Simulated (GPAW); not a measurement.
```
A GW chain in GPAW: CsHgF3 (Pm-3m)
1.0
     4.57000    0.00000    0.00000
     0.00000    4.57000    0.00000
     0.00000    0.00000    4.57000
Cs Hg F
1 1 3
Direct
  0.00000 0.00000 0.00000
  0.50000 0.50000 0.50000
  0.00000 0.50000 0.50000
  0.50000 0.00000 0.50000
  0.50000 0.50000 0.00000
# method: DFT, LDA, plane waves, PAW (and 1 further level or step)
# program: GPAW 26.7.0
# settings of one run: cutoff 600 eV, GPAW PAW setups 1.2.1 data release, 2×2×2 k-mesh, nbands 331
# cost: 3 runs, 57 s in all on 4 MPI ranks of Arm Neoverse V2, shared host (the runs of this entry)
# notes: The cell and positions come from the Crystallography Open Database and are kept as given unless a step says otherwise. Limits: no spin-orbit coupling. Bands and cutoff are finite, so the gap is not at the basis limit. The miss can reach some tenths of an eV and take either sign; the mesh is an error of its own. The 2×2×2 mesh is coarse for this cell, which bears on the long-range parts of exchange and screening.
# LDA gap: 0.58 eV, indirect
# G0W0 gap on the mesh: 2.42 eV
# GW settings: 2×2×2 mesh, 149 bands, screening to 78 eV, Godby-Needs plasmon pole
# known limits: not at the basis limit; d shell near the gap, gap tends to lie low; no spin-orbit coupling; coarse k mesh
```

[Paths, hosts, dates, memory and timing lines, banners, echoed tables and standing remarks are left out of the program output.]

[Logs are printed without paths, hosts, clocks, repeated set-up lines and the standing remarks that a program may print on its own settings, such as how far it seeks lower states.]

[Runs of the session that timed out or met a known fault of the program may be left out.]

[Hosts, paths, dates, database ids (printed as entryN), source tags and the programs' standing remarks are cut or masked in the printed files.]
